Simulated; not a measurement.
# CrBr2 (model structure): what the settings do to the optical spectrum, part 2 of 2

Settings are changed, step by step, from a base run on CrBr2 (model structure). The structure is a model built here, which may or may not match a known phase.

DFT, PBE+U, plane-wave PAW, default files, scalar-relativistic, independent-particle optical response without local fields.

So far. Step 4 (Spin-orbit coupling): The static polarisability goes from 1.79 to 1.80 Å, the least direct gap goes from 1.36 to 1.35 eV and the onset goes from 2.50 to 2.42 eV, at 4.6 times the base run's time. Step 5 (Scissors of 0.5 eV): The static polarisability goes from 1.79 to 1.65 Å, the least direct gap goes from 1.36 to 1.86 eV, the onset goes from 2.50 to 2.99 eV and the strongest peak goes from 8.20 to 8.70 eV, at about the same cost.

### Step 6. One more variant

In this try the input is made faulty on purpose, to show what that does.

input.yaml

```yaml
crystal:
  lattice:
    - [4.0680132121, 0.0, 0.0]
    - [-2.0340066061, 3.2949311902, 0.0]
    - [0.0, 0.0, 18.0]
  atoms:
    - { symbol: Br, position: [0.0176269304, 0.0352538608, 0.4166902795] }
    - { symbol: Br, position: [0.6490386321, 0.2980772642, 0.5833097205] }
    - { symbol: Cr, position: [0.3333344375, 0.666668875, 0.4999984255], spin: 3.0 }
magnetization:
  spin_polarized: true
kpoints:
  mp_grid: { grid: [8, 8, 1] }
scf:
  occupations: { method: gaussian, width: 0.02 }
  max_iter: 60
hamiltonian:
  xc: pbe
  pseudopotentials: { kind: paw }
  hubbard: [{ species: Cr, l: d, u_eff: 3.7 }]
output:
  optics:
    e_range: [0, 12]
    de: 0.05
    sigma: 0.1
    nscf_kmesh: { grid: [14, 14, 1] }
    bands: { spectra_wanted_up_to: 12 }
basis:
  ecutwfc: 120
```

The run is started by

```bash
$ dft run input.yaml --threads 4 --pin off --max-ram 8192MiB --backend cpu --events-out ev --progress --plain --runs-dir out
```

Numbers of over 12 decimals in the logs are rounded to 6 here.

The program printed:

```text
Warning: the atoms were moved onto the symmetric positions of the space group found under crystal.symmetry.tolerance 1.0e-5 (fractional; no operation is sought that the atoms, as they stand in a round, miss by more than twice it, and no atom is moved by as much as it), and the run uses the moved positions. Before a round's move an operation carried an atom to 4.05e-5 Å from where it should land, the largest such dist [...]
Warning: basis.ecutwfc = 120 eV is below the records' recommended 420 eV, and the density's cutoff is lower with it unless basis.ecutrho_ratio is high enough to keep the records' density cutoff: compare with a run at a higher cutoff
Warning: basis.ecutrho_ratio 4 (ecutrho = 480 eV, dense FFT grid 15×15×72): the grid does not resolve the core-correction charge of Br (measure 4.07 e/Å^2.5), Cr (0.52); warned from 0.08. The energy and each atom's force then go with where the atoms sit on the grid: [figures from the program's tests cut] If this deck is also warned that a cutoff or its ratio is below what is recommended, mend that before anything bel [...]
[...]
Crystal: 3 atoms, lattice volume = 241.269 Å³
Basis set: ecut = 120 eV, 743 PW (Γ)
Bands: 20, of which v1, the nominal top of the filled ones, is band 14 counted from 1 (13 counted from 0)
Symmetry: 4 space group operations
[...]
k-points: 21 of 64
[...]
Starting moments: Σ|m| = 3 μB on 1 of 3 sites
[...]
SCF iter   1: F=—  HF=-8879.653224 eV  |F-HF|=—  |Δ(HF+E_count)|=         —  Δρ=1.70e-1 (↑1.70e-1 ↓6.09e-2)  dr2=1.24e2  dr2_m=6.95e0  M=2.148 μB ∫|m|=2.237 μB  β_m=0.30  ethr=3.10e-3  ⟨swp⟩=8.6  Hψ=5008  notcnv=0
[...]
SCF iter   2: F=—  HF=-8849.322486 eV  |F-HF|=—  |Δ(HF+E_count)|=    3.03e1  Δρ=8.43e-2 (↑8.43e-2 ↓4.38e-2)  dr2=2.51e1  dr2_m=1.25e0  M=3.688 μB ∫|m|=3.712 μB  β_m=1.00  ethr=3.10e-3  ⟨swp⟩=4.6  Hψ=2804  notcnv=0  defer=56
[...]
spin=Collinear: Resta preconditioning applied to the charge; magnetization (m = ρ↑ − ρ↓) channel mixes plain (no charge-response kernel on spin).
SCF iter   3: F=—  HF=-8838.176684 eV  |F-HF|=—  |Δ(HF+E_count)|=    1.11e1  Δρ=2.96e-2 (↑1.88e-2 ↓2.96e-2)  dr2=2.07e0  dr2_m=5.08e-1  M=4.000 μB ∫|m|=4.241 μB  β_m=1.00  ethr=3.10e-3  ⟨swp⟩=4.4  Hψ=2743  notcnv=0  defer=47
[...]
SCF iter  14: F=-8837.877120 eV  HF=-8837.877120 eV  |F-HF|=9.09e-12  |Δ(HF+E_count)|=  8.19e-11  Δρ=4.59e-8 (↑4.59e-8 ↓2.57e-8)  dr2=4.61e-12  dr2_m=1.84e-12  M=4.000 μB ∫|m|=4.414 μB  ethr=1.00e-12  ⟨swp⟩=10.0  Hψ=3999  notcnv=0
SCF 1 converged in 14 iterations: F = -8837.877120 eV  dr2 = 4.61e-12
[...]
Symmetry: 2 space group operations
k-points: 34 of 64
[...]
SCF iter   4: F=-8837.877175 eV  HF=-8837.877175 eV  |F-HF|=3.75e-10  |Δ(HF+E_count)|=   3.73e-9  Δρ=2.79e-7 (↑2.79e-7 ↓2.12e-7)  dr2=6.03e-10  dr2_m=2.78e-11  M=4.000 μB ∫|m|=4.414 μB  ethr=2.49e-10  ⟨swp⟩=1.0  Hψ=3683  notcnv=0
an SCF along what the orbitals of the run's state read of its open shells (or to have them read: on a GPU, or by another smearing), with 2 of the crystal's symmetry operations given up (34 k-points in place of 21), reached no lower state that the run goes on to. This is no proof of a minimum
NSCF: frozen V_eff on 57 k-points
output.optics: what the bands over the 48 summed would add to eps1, eps2 and the energy-loss function is held between a lower and an upper bound (4 Lanczos steps). eps1, eps2 and their loss function (loss_summed_bands) are given on every row as the summed bands alone make them. Along an axis, on a row where the two bounds hold the loss function to about 1 % of the greater of itself and 0.5 % of |1/eps|, its cell (loss_completed) is given, with the completed eps1 and eps2 that it is formed of (a cell that is left empty reads nan in the table and null in the record). The two bounds hold it so along every axis on all 241 rows up to 12.000 eV. [rest of the remark cut]
SCF converged after 14 iterations
Magnetization: 4.0000 μB (16.0000 up, 12.0000 down)
Absolute magnetization: 4.4122 μB (∫|ρ↑−ρ↓|, with the PAW one-centre terms)
[...]
Per-site moments (μB) at R_I (Å): [(-0.072398, 1.057886), (-0.072398, 1.057886), (3.497912, 1.057886)]
Free energy (F): -8837.877120 eV
[...]
Internal energy: -8837.877120 eV  (E = F + TS)
E sigma→0 (E₀):  -8837.877120 eV
Fermi energy:    -2.847561 eV
[...]
--- Band table (eV; the first three rows and the last of 42) ---
  k-point 0 ↑: bands = [... 10 lower, -6.6135, -5.9715, -4.8386, -4.4767, -4.4275, -3.5016, -2.1729, 0.5249, ... 2 higher]
  k-point 1 ↑: bands = [... 10 lower, -6.7204, -5.9245, -4.8796, -4.6163, -4.4704, -3.4307, -2.3526, 0.8797, ... 2 higher]
  k-point 2 ↑: bands = [... 10 lower, -6.8120, -5.8696, -5.2359, -4.6994, -4.6030, -3.2880, -2.5424, 1.1291, ... 2 higher]
  k-point 20 ↓: bands = [... 10 lower, -5.5322, -4.9318, -0.1759, -0.1086, 0.3901, 0.8039, 0.8802, 2.8612, ... 2 higher]
Occupation matrices written to <dir>
```

The job ended after 15 s (4 threads of Intel Xeon Platinum 8488C (Sapphire Rapids), shared host; peak memory 1.1 GiB).

The run finished. A setting was moved off its sound value on purpose, so it serves as a test and not as the result.

The fault put into the input: a cutoff far too low (basis = {"ecutwfc": 120}).

The base run's input doesn't have this fault.

The static polarisability goes from 1.79 to 2.35 Å, the least direct gap goes from 1.36 to 0.699 eV, the onset goes from 2.50 to 1.94 eV and the strongest peak, at 8.20 eV before, now lies at 5.61 eV, in 28 % of the base run's time.

The absorbance of the free sheet, E ∥ x has structure finer than the step of the table below, so its rows give means over 0.5 eV, whole bins alone (the curve runs from 0 to 12 eV). Peaks (eV: height): sound run 2.85: 4.01, 5.70: 8.85, 6.45: 10.8, 8.20: 12.4, 11.20: 12.1; this run 2.30: 5.84, 5.60: 12.6, 6.75: 7.60, 9.00: 9.06.

The runs together, line E ∥ x. The absorbance of the free sheet, E ∥ x by photon energy; means over each step:

| photon energy (eV) | sound run (%) | this run (%) |
| --- | --- | --- |
| 0.5 | 0 | 0.00411 |
| 1.0 | 4.8e-4 | 0.265 |
| 1.5 | 0.160 | 0.123 |
| 2.0 | 0.0536 | 1.81 |
| 2.5 | 1.08 | 5.25 |
| 3.0 | 2.57 | 1.26 |
| 3.5 | 0.741 | 1.03 |
| 4.0 | 0.474 | 2.11 |
| 4.5 | 1.26 | 3.24 |
| 5.0 | 3.97 | 6.00 |
| 5.5 | 6.76 | 10.5 |
| 6.0 | 7.74 | 6.99 |
| 6.5 | 10.2 | 5.95 |
| 7.0 | 8.35 | 6.13 |
| 7.5 | 8.84 | 6.49 |
| 8.0 | 10.2 | 5.82 |
| 8.5 | 11.5 | 4.58 |
| 9.0 | 10.3 | 7.47 |
| 9.5 | 10.4 | 6.10 |
| 10.0 | 10.3 | 6.06 |
| 10.5 | 11.6 | 8.44 |
| 11.0 | 11.7 | 9.44 |
| 11.5 | 10.9 | 11.2 |

### Step 7. Biaxial strain, x -4.0 %, y -4.0 %

Deforming the cell changes overlaps and with them gaps and oscillator strengths.

input.yaml, the sections that differ from step 6:

```yaml
crystal:
  lattice:
    - [3.9052926837, 0.0, 0.0]
    - [-1.9526463418, 3.1631339426, 0.0]
    - [0.0, 0.0, 18.0]
  atoms:
    - { symbol: Br, position: [0.0176269304, 0.0352538608, 0.4166902795] }
    - { symbol: Br, position: [0.6490386321, 0.2980772642, 0.5833097205] }
    - { symbol: Cr, position: [0.3333344375, 0.666668875, 0.4999984255], spin: 3.0 }
scf:
  occupations: { method: gaussian, width: 0.02 }
output:
  optics:
    e_range: [0, 12]
    de: 0.05
    sigma: 0.1
    nscf_kmesh: { grid: [16, 16, 1] }
    bands: { spectra_wanted_up_to: 12 }
# magnetization, kpoints, hamiltonian: as in step 6
# basis: removed
```

The program printed:

```text
[...]
Crystal: 3 atoms, lattice volume = 222.353 Å³
Basis set: ecut = 420 eV, 4373 PW (Γ)
Bands: 20, of which v1, the nominal top of the filled ones, is band 14 counted from 1 (13 counted from 0)
[...]
k-points: 21 of 64
[...]
SCF 1 converged in 17 iterations: F = -8944.751403 eV  dr2 = 7.87e-13
[...]
k-points: 34 of 64
[...]
SCF converged after 17 iterations
Magnetization: 4.0000 μB (16.0000 up, 12.0000 down)
[...]
Free energy (F): -8944.751403 eV
[...]
Fermi energy:    -1.144010 eV
[...]
(head of the table of spectra)
# eps_inf(xx yy zz) = 2.320637 2.428182 2.152835
# eps_inf_bands = all
# eps_inf_summed_bands(xx yy zz) = 2.289924 2.400036 2.123616
# eps_inf_completed(xx yy zz) = 2.320637 2.428182 2.152835
# k_sum = mesh_cells
# eps2_relative_error = 0.0086
# eps_inf_relative_error = 0.0044
# f_sum_n_eff(xx yy zz) = 18.004977 18.391537 18.227602 of n_electrons = 28.000000
# f_sum_n_eff_momentum_only(xx yy zz) = 15.042810 15.260483 15.219562
# n_bands = 49
# n_bands_set_by = photon_energy
# valid_up_to_ev = 17.055890
# evaluated_top_ev = 92.550000
# all_electron_strengths = true
# band_completion = completed
# lanczos_steps = 8
# wanted_up_to_ev = 12.000000
# change_inside_cells = 0.0005 (estimated)
```

Elapsed: 56 s, on 4 threads; peak memory 2.6 GiB; 3.6 min of CPU time.

Numbers from this step:

```
absolute magnetization                                : 4.192 μB
site moments                                          : -0.03222, -0.03222, 3.545 μB
static polarisability along x                         : 1.892 Å
onset (0.5 % absorbance, or the direct gap if higher) : 2.598 eV
strongest absorbance peak                             : 11.48 eV
peak absorbance                                       : 14.18 %
least direct gap on the mesh                          : 1.320 eV
bands summed                                          : 49
spectra valid up to                                   : 17.06 eV
program's estimate of the k-sum error in Im epsilon   : 0.86 %
electrons in the f-sum                                : 18.00
```

The atoms keep their fractional positions in the strained cell; they aren't relaxed.

The absorbance of the free sheet, E ∥ x has structure finer than the step of the table below, so its rows give means over 0.5 eV, whole bins alone (the curve runs from 0 to 12 eV). Peaks (eV: height): base run 2.85: 4.01, 5.70: 8.85, 6.45: 10.8, 8.20: 12.4, 11.20: 12.1; biaxial strain, x -4.0 %, y -4.0 % 2.95: 3.85, 7.05: 11.3, 8.25: 13.3, 11.50: 14.1.

The runs together, line E ∥ x. Absorbance of the free sheet, E ∥ x against photon energy; means over each step:

| photon energy (eV) | base run (%) | biaxial strain, x -4.0 %, y -4.0 % (%) |
| --- | --- | --- |
| 0.5 | 0 | 0 |
| 1.0 | 4.8e-4 | 0.00191 |
| 1.5 | 0.160 | 0.247 |
| 2.0 | 0.0536 | 0.0984 |
| 2.5 | 1.08 | 0.473 |
| 3.0 | 2.57 | 2.90 |
| 3.5 | 0.741 | 0.854 |
| 4.0 | 0.474 | 0.536 |
| 4.5 | 1.26 | 1.41 |
| 5.0 | 3.97 | 3.57 |
| 5.5 | 6.76 | 7.01 |
| 6.0 | 7.74 | 7.69 |
| 6.5 | 10.2 | 9.64 |
| 7.0 | 8.35 | 10.9 |
| 7.5 | 8.84 | 8.71 |
| 8.0 | 10.2 | 9.75 |
| 8.5 | 11.5 | 12.0 |
| 9.0 | 10.3 | 11.9 |
| 9.5 | 10.4 | 11.7 |
| 10.0 | 10.3 | 11.9 |
| 10.5 | 11.6 | 12.2 |
| 11.0 | 11.7 | 12.1 |
| 11.5 | 10.9 | 13.0 |

The static polarisability goes from 1.79 to 1.89 Å, the least direct gap goes from 1.36 to 1.32 eV and the onset goes from 2.50 to 2.60 eV, at about the same cost.

### Step 8. Line width, 0.2 eV

Only the lines' width or shape changes, not the transitions.

input.yaml, the sections that differ from step 7:

```yaml
crystal:
  lattice:
    - [4.0680132121, 0.0, 0.0]
    - [-2.0340066061, 3.2949311902, 0.0]
    - [0.0, 0.0, 18.0]
  atoms:
    - { symbol: Br, position: [0.0176269304, 0.0352538608, 0.4166902795] }
    - { symbol: Br, position: [0.6490386321, 0.2980772642, 0.5833097205] }
    - { symbol: Cr, position: [0.3333344375, 0.666668875, 0.4999984255], spin: 3.0 }
output:
  optics:
    e_range: [0, 12]
    de: 0.05
    sigma: 0.2
    nscf_kmesh: { grid: [14, 14, 1] }
    bands: { spectra_wanted_up_to: 12 }
# magnetization, kpoints, scf, hamiltonian: as in step 7
```

The program printed:

```text
[...]
Crystal: 3 atoms, lattice volume = 241.269 Å³
Basis set: ecut = 420 eV, 4737 PW (Γ)
Bands: 20, of which v1, the nominal top of the filled ones, is band 14 counted from 1 (13 counted from 0)
[...]
k-points: 21 of 64
[...]
SCF 1 converged in 17 iterations: F = -8944.837300 eV  dr2 = 1.95e-12
[...]
k-points: 34 of 64
[...]
SCF converged after 17 iterations
Magnetization: 4.0000 μB (16.0000 up, 12.0000 down)
[...]
Free energy (F): -8944.837300 eV
[...]
Fermi energy:    -1.770960 eV
[...]
(head of the table of spectra)
# eps_inf(xx yy zz) = 2.247858 2.369618 2.087195
# eps_inf_bands = all
# eps_inf_summed_bands(xx yy zz) = 2.218837 2.343326 2.059201
# eps_inf_completed(xx yy zz) = 2.247858 2.369618 2.087195
# k_sum = mesh_cells
# eps2_relative_error = 0.0051
# eps_inf_relative_error = 0.0044
# f_sum_n_eff(xx yy zz) = 17.932971 18.345027 18.101492 of n_electrons = 28.000000
# f_sum_n_eff_momentum_only(xx yy zz) = 14.984888 15.233007 15.113325
# n_bands = 51
# n_bands_set_by = photon_energy
# valid_up_to_ev = 16.555205
# evaluated_top_ev = 93.050000
# all_electron_strengths = true
# band_completion = completed
# lanczos_steps = 8
# wanted_up_to_ev = 12.000000
# change_inside_cells = 0.0004 (estimated)
```

Wall time 52 s (4 threads); peak memory 2.2 GiB.

This step gave:

- absolute magnetization: 4.247 μB
- site moments: -0.04681, -0.04681, 3.616 μB
- static polarisability along x: 1.787 Å
- onset (0.5 % absorbance, or the direct gap if higher): 2.437 eV
- strongest absorbance peak: 11.15 eV
- peak absorbance: 11.95 %
- least direct gap on the mesh: 1.361 eV
- bands summed: 51
- spectra valid up to: 16.56 eV
- program's estimate of the k-sum error in Im epsilon: 0.51 %
- electrons in the f-sum: 17.93

The runs together, line E ∥ x. Absorbance of the free sheet, E ∥ x against photon energy; read off at these points:

| photon energy (eV) | base run (%) | line width, 0.2 eV (%) |
| --- | --- | --- |
| 1.000 | 0 | 5.8e-4 |
| 1.250 | 0.00682 | 0.0325 |
| 1.500 | 0.196 | 0.166 |
| 1.750 | 0.213 | 0.182 |
| 2.000 | 0.0194 | 0.0467 |
| 2.250 | 0 | 0.0341 |
| 2.500 | 0.476 | 0.899 |
| 2.750 | 3.47 | 2.99 |
| 2.850 | 4.01 | 3.20 |
| 3.000 | 2.26 | 2.55 |
| 3.250 | 1.10 | 1.25 |
| 3.500 | 0.682 | 0.733 |
| 3.750 | 0.495 | 0.542 |
| 4.000 | 0.436 | 0.468 |
| 4.250 | 0.728 | 0.837 |
| 4.500 | 1.39 | 1.31 |
| 4.750 | 1.58 | 1.89 |
| 5.000 | 5.03 | 4.24 |
| 5.250 | 4.60 | 5.01 |
| 5.500 | 6.84 | 6.78 |
| 5.700 | 8.85 | 8.13 |
| 5.750 | 8.62 | 8.14 |
| 6.000 | 7.30 | 7.60 |
| 6.250 | 8.01 | 8.55 |
| 6.450 | 10.8 | 10.1 |
| 6.500 | 10.8 | 10.3 |
| 6.600 | 10.6 | 10.5 |
| 6.750 | 10.5 | 10.0 |
| 7.000 | 7.70 | 8.17 |
| 7.250 | 8.22 | 8.21 |
| 7.500 | 8.80 | 8.83 |
| 7.750 | 9.10 | 9.11 |
| 8.000 | 9.42 | 10.0 |
| 8.200 | 12.4 | 11.5 |
| 8.250 | 12.1 | 11.6 |
| 8.500 | 11.9 | 11.6 |
| 8.750 | 10.6 | 10.7 |
| 9.000 | 10.1 | 10.3 |
| 9.250 | 10.6 | 10.5 |
| 9.500 | 10.3 | 10.4 |
| 9.750 | 11.0 | 10.6 |
| 10.000 | 9.64 | 10.2 |
| 10.250 | 11.3 | 11.1 |
| 10.500 | 11.7 | 11.6 |
| 10.750 | 11.3 | 11.4 |
| 11.000 | 11.9 | 11.8 |
| 11.150 | 12.0 | 11.9 |
| 11.200 | 12.1 | 11.9 |
| 11.250 | 12.1 | 11.9 |
| 11.500 | 11.1 | 11.0 |
| 11.750 | 9.67 | 10.0 |
| 12.000 | 10.3 | 10.2 |

The static polarisability stays at 1.79 Å, the least direct gap stays at 1.36 eV and the onset goes from 2.50 to 2.44 eV, at about the same cost.

### Step 9. Cost and result

Missteps, static runs and runs along another axis are left out of this table.

Times are for 4 threads of Intel Xeon Platinum 8488C (Sapphire Rapids), shared host. The runs compared:

| no. | run | static polarisability along x (Å) | least direct gap on the mesh (eV) | onset (0.5 % absorbance, or the direct gap if higher) (eV) | time | memory (GiB) |
| --- | --- | --- | --- | --- | --- | --- |
| 1 | spectrum | 1.786 | 1.361 | 2.502 | 54 s | 2.3 |
| 2 | spin-orbit coupling | 1.799 | 1.354 | 2.420 | 4.2 min | 3.4 |
| 3 | scissors of 0.5 eV | 1.650 | 1.861 | 2.991 | 53 s | 2.3 |
| 4 | biaxial strain, x -4.0 %, y -4.0 % | 1.892 | 1.320 | 2.598 | 56 s | 2.6 |
| 5 | line width, 0.2 eV | 1.787 | 1.361 | 2.437 | 52 s | 2.2 |

### Step 10. Summary of results

```yaml
static_polarisability_along_x: 1.79 Å
onset_0p5_absorbance_or_the_direct_gap_if_higher: 2.50 eV
strongest_absorbance_peak: 8.20 eV
peak_absorbance: 12.4 %
```

The static polarisability, missteps apart, moves most in “scissors of 0.5 eV” (-8 %) and “biaxial strain, x -4.0 %, y -4.0 %” (+6 %). It changes by under 1 % in “spin-orbit coupling” and “line width, 0.2 eV”. The absorbance passes 0.5 % only at 2.50 eV, 1.14 eV above the least direct gap: the lowest transitions are weak or forbidden for this polarisation, or few states take part. Across the runs of step 9 the static polarisability along x runs from 1.65 Å (scissors of 0.5 eV) to 1.89 Å (biaxial strain, x -4.0 %, y -4.0 %), while the wall time spans a factor of 4.8. Excitons and phonon-assisted transitions are missing, and so are local fields. In the base run ε includes the program's bounded estimate of what the bands above those summed add. The magnetic state comes from one start and need not be the lowest. In the base run the cell is 18.0 Å high, and the in-plane polarisability is (ε − 1) times that height over 4π; a run in another cell uses its own height.

[Logs are printed without paths, hosts, clocks, repeated set-up lines and the standing remarks that a program may print on its own settings, such as how far it seeks lower states.]

[Hosts, paths, dates, database ids (printed as entryN), source tags and the programs' standing remarks are cut or masked in the printed files.]
